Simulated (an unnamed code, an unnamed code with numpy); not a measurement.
# BaTiO3 (Barioperovskite): deformation potentials from strained cells, part 2 of 2

Aim: how do the band edges of BaTiO3 (Barioperovskite) move and split under small strains? The cell was relaxed beforehand at this level; its volume lies 1.4 % under that of the starting entry.

unnamed code; DFT PBEsol, scalar-relativistic, plane waves, PAW; PAW set soft_1.

So far. Step 5 (Strained cell: uniform, -0.5 %): The pressure is 2.11 GPa.

## Step 9: Strained cell: along y, -0.5 %

The same strain reversed: the difference of the two runs gives the linear term.

The cell differs from the one that the last finished run ended in (b 4.018 → 3.998 Å, c 4.018 → 3.998 Å, α 90.1 → 89.5°).

File input.yaml:

```yaml
crystal:
  lattice:
    - [3.949760369, 0.0, 0.0]
    - [0.0, 2.8144672043, 2.8388903028]
    - [0.0, -2.8144672043, 2.8388903028]
  atoms:
    - { symbol: Ba, position: [0.0, 0.0070645004, 0.0070645004] }
    - { symbol: Ti, position: [0.5, 0.5198779838, 0.5198779838] }
    - { symbol: O, position: [0.0, 0.4913966065, 0.4913966065] }
    - { symbol: O, position: [0.5, 0.4937156837, 0.9848252256] }
    - { symbol: O, position: [0.5, 0.9848252256, 0.4937156837] }
kpoints:
  mp_grid: { grid: [6, 6, 6] }
hamiltonian:
  xc: pbesol
  pseudopotentials: { kind: paw, paw: { folder: soft_1 }, xc_functional: pbe }
scf:
  occupations: { method: gaussian, width: 0.01 }
  n_extra_bands: 7
output:
  forces: true
  stress: true
  eigenvalues: true
  eigenstates: { kpoints: [[0.0, 0.0, 0.0], [0.5, 0.5, 0.5]] }
  write_potential: true
  volumetric_format: npy
basis:
  ecutwfc: 600.0
relax:
  adjacent_minimum: "off"
  f_tol: 0.002
  max_steps: 30
```

The run is started by

```console
$ dft run input.yaml --threads 8 --pin off --max-ram 16384MiB --backend cpu --events-out ev --progress --plain --runs-dir out
```

Numbers of over 12 decimals in the logs are rounded to 6 here.

What it wrote:

```text
[...]
Crystal: 5 atoms, lattice volume = 63.117 Å³
Basis set: ecut = 600 eV, 2103 PW (Γ), exchange–correlation on 64×64×64 points (8 copies of the dense FFT grid, shifted against one another)
Bands: 27, of which v1, the nominal top of the filled ones, is band 20 counted from 1 (19 counted from 0)
Symmetry: 4 space group operations
[...]
--- Relaxed structure (6 steps of the walk, 6 accepted, 0 SCFs on fresh bases) ---
  F+E_penalty+E_count = -10027.65703161 eV   max|allowed force component| = 1.965e-4 eV/Å
  atoms:
    - { symbol: Ba, position: [0, 0.00665711, 0.00665711] }
    - { symbol: Ti, position: [0.500000, 0.519007, 0.519007] }
    - { symbol: O, position: [0, 0.491820, 0.491820] }
    - { symbol: O, position: [0.500000, 0.493554, 0.985841] }
    - { symbol: O, position: [0.500000, 0.985841, 0.493554] }
[key lines of the parts left out:]
SCF converged after 6 iterations
Free energy (F): -10027.657032 eV
Fermi energy:    11.403667 eV
P = ⅓ Tr σ = 0.6379 GPa (6.379 kbar)
```

It took 9.8 s on 8 threads of Arm Neoverse V2, shared host; peak memory 0.56 GiB; 72 s of CPU time.

From the run's Fermi level; bands 1 to 20 are filled. Levels at the listed points:

| k1 | k2 | k3 | band 18 (eV) | band 19 (eV) | band 20 (eV) | band 21 (eV) | band 22 (eV) | band 23 (eV) |
| --- | --- | --- | --- | --- | --- | --- | --- | --- |
| 0 | 0 | 0 | -1.44 | -1.433 | -1.326 | 1.064 | 1.262 | 1.324 |
| 0.5 | 0.5 | 0.5 | -1.187 | -1.068 | -1.064 | 3.368 | 3.397 | 3.469 |

## Step 10: Strained cell: along z, +0.5 %

A stretch along z gives the potentials and stresses for that axis.

The cell differs from the one that the last finished run ended in (b 3.998 → 4.018 Å, c 3.998 → 4.018 Å).

input.yaml: that of step 9 with these lines changed.

```diff
@@ -3,4 +3,4 @@
     - [3.949760369, 0.0, 0.0]
-    - [0.0, 2.8144672043, 2.8388903028]
-    - [0.0, -2.8144672043, 2.8388903028]
+    - [0.0, 2.8286102555, 2.8530847543]
+    - [0.0, -2.8286102555, 2.8530847543]
   atoms:
```

What it wrote:

```text
[...]
Crystal: 5 atoms, lattice volume = 63.751 Å³
Basis set: ecut = 600 eV, 2107 PW (Γ), exchange–correlation on 64×72×72 points (8 copies of the dense FFT grid, shifted against one another)
Bands: 27, of which v1, the nominal top of the filled ones, is band 20 counted from 1 (19 counted from 0)
Symmetry: 4 space group operations
[...]
--- Relaxed structure (6 steps of the walk, 6 accepted, 0 SCFs on fresh bases) ---
  F+E_penalty+E_count = -10027.65727326 eV   max|allowed force component| = 8.515e-4 eV/Å
  atoms:
    - { symbol: Ba, position: [0, 0.00776008, 0.00776008] }
    - { symbol: Ti, position: [0.500000, 0.521062, 0.521062] }
    - { symbol: O, position: [0, 0.490783, 0.490783] }
    - { symbol: O, position: [0.500000, 0.493411, 0.983863] }
    - { symbol: O, position: [0.500000, 0.983863, 0.493411] }
[key lines of the parts left out:]
SCF converged after 6 iterations
Free energy (F): -10027.657273 eV
Fermi energy:    11.289089 eV
P = ⅓ Tr σ = -0.5317 GPa (-5.317 kbar)
```

The job ended after 11 s (8 threads; peak memory 0.56 GiB; 78 s of CPU time).

From the run's Fermi level; bands 1 to 20 are filled. Levels at the listed points:

| k1 | k2 | k3 | band 18 (eV) | band 19 (eV) | band 20 (eV) | band 21 (eV) | band 22 (eV) | band 23 (eV) |
| --- | --- | --- | --- | --- | --- | --- | --- | --- |
| 0 | 0 | 0 | -1.528 | -1.519 | -1.408 | 1.089 | 1.321 | 1.375 |
| 0.5 | 0.5 | 0.5 | -1.246 | -1.099 | -1.089 | 3.303 | 3.333 | 3.429 |

## Step 11: Strained cell: along z, -0.5 %

The same strain reversed: the difference of the two runs gives the linear term.

The cell differs from the one that the last finished run ended in (b 4.018 → 3.997 Å, c 4.018 → 3.997 Å, α 89.5 → 90.1°).

input.yaml: that of step 10 with these lines changed.

```diff
@@ -3,4 +3,4 @@
     - [3.949760369, 0.0, 0.0]
-    - [0.0, 2.8286102555, 2.8530847543]
-    - [0.0, -2.8286102555, 2.8530847543]
+    - [0.0, 2.8286102555, 2.8246958513]
+    - [0.0, -2.8286102555, 2.8246958513]
   atoms:
```

What it wrote:

```text
[...]
Crystal: 5 atoms, lattice volume = 63.117 Å³
Basis set: ecut = 600 eV, 2103 PW (Γ), exchange–correlation on 64×64×64 points (8 copies of the dense FFT grid, shifted against one another)
Bands: 27, of which v1, the nominal top of the filled ones, is band 20 counted from 1 (19 counted from 0)
Symmetry: 4 space group operations
[...]
--- Relaxed structure (6 steps of the walk, 6 accepted, 0 SCFs on fresh bases) ---
  F+E_penalty+E_count = -10027.65723990 eV   max|allowed force component| = 1.241e-3 eV/Å
  atoms:
    - { symbol: Ba, position: [0, 0.00638973, 0.00638973] }
    - { symbol: Ti, position: [0.500000, 0.518639, 0.518639] }
    - { symbol: O, position: [0, 0.492039, 0.492039] }
    - { symbol: O, position: [0.500000, 0.494004, 0.985808] }
    - { symbol: O, position: [0.500000, 0.985808, 0.494004] }
[key lines of the parts left out:]
SCF converged after 6 iterations
Free energy (F): -10027.657240 eV
Fermi energy:    11.412556 eV
P = ⅓ Tr σ = 0.5631 GPa (5.631 kbar)
```

Wall time 9.8 s (8 threads); peak memory 0.56 GiB; 72 s of CPU time.

From the run's Fermi level; bands 1 to 20 are filled. Levels at the listed points:

| k1 | k2 | k3 | band 18 (eV) | band 19 (eV) | band 20 (eV) | band 21 (eV) | band 22 (eV) | band 23 (eV) |
| --- | --- | --- | --- | --- | --- | --- | --- | --- |
| 0 | 0 | 0 | -1.431 | -1.42 | -1.351 | 1.062 | 1.219 | 1.297 |
| 0.5 | 0.5 | 0.5 | -1.19 | -1.085 | -1.062 | 3.349 | 3.384 | 3.466 |

## Step 12: Deformation potentials

Levels of different cells share no zero. Differences between bands need none; single edges are taken against the potential at the nuclei and a deep semicore band.

This step: DFT PBEsol, scalar-relativistic, plane waves, PAW; PAW set soft_1 (unnamed code with numpy post-processing).

This step gave:

```
modulus for uniform scaling (Voigt)     : 133.9 GPa
conduction volume potential             : 4.162 eV, from the deepest semicore band
valence volume potential                : 1.112 eV, from the deepest semicore band
longitudinal constants                  : 301.9, 260.1, 216.5 GPa, along x, y and z of the run's Cartesian frame, ions relaxed
volume deformation potential of the gap : 3.049 eV, dE_gap/dlnV
```

Central differences at +-0.005; hydro per unit volume strain; mean over a degenerate set; potential at the nuclei: smooth potential under a Gaussian of 0.2 Å, mean over atoms; neither reference gives absolute potentials; axial rows are left out, since a level close to the edge can cross it under strain. Deformation, by row:

| strain | band | point | kx (Å⁻¹) | ky (Å⁻¹) | kz (Å⁻¹) | dE/d(strain), from the electrostatic potential at the nuclei (eV) | the same from the deepest semicore band (eV) | lowest branch less the mean (eV) | highest branch less the mean (eV) |
| --- | --- | --- | --- | --- | --- | --- | --- | --- | --- |
| hydro | conduction | Γ | 0 | 0 | 0 | 4.82 | 4.162 | - | - |
| hydro | valence | T | -0.795 | 0 | -1.107 | 1.771 | 1.112 | - | - |

One per cent more volume, by uniform scaling, moves the gap of 2.15 eV by +30 meV.

## Step 13: Summary of results

```json
{
 "modulus for uniform scaling (Voigt)": "133.9 GPa",
 "conduction volume potential": "4.162 eV, from the deepest semicore band",
 "valence volume potential": "1.112 eV, from the deepest semicore band",
 "longitudinal constants": "301.9, 260.1, 216.5 GPa, along x, y and z of the run's Cartesian frame, ions relaxed",
 "volume deformation potential of the gap": "3.049 eV, dE_gap/dlnV"
}
```

In words: The gap changes by 3.05 eV per unit of uniform volume strain; no pressure coefficient is given, since the simple scheme used here fails for monoclinic and triclinic cells, for very soft cells and where levels near the edge can cross. Uniform shrinking of the cell narrows the gap. Differences between bands need no reference. Shifts of a single edge depend on the reference, and neither one used here is absolute. Spin–orbit coupling is left out, which can shift and split bands of the heavier elements. A zone-centre mode is imaginary: this structure is unstable and would distort. The PAW files were made for PBE, whichever functional acts on the valence electrons.

[Launcher and loader lines and one remark on files are left out of these logs.]

[Logs are printed without paths, hosts, clocks, repeated set-up lines and the standing remarks that a program may print on its own settings, such as how far it seeks lower states.]

[Hosts, paths, dates, database ids (printed as entryN), source tags and the programs' standing remarks are cut or masked in the printed files.]
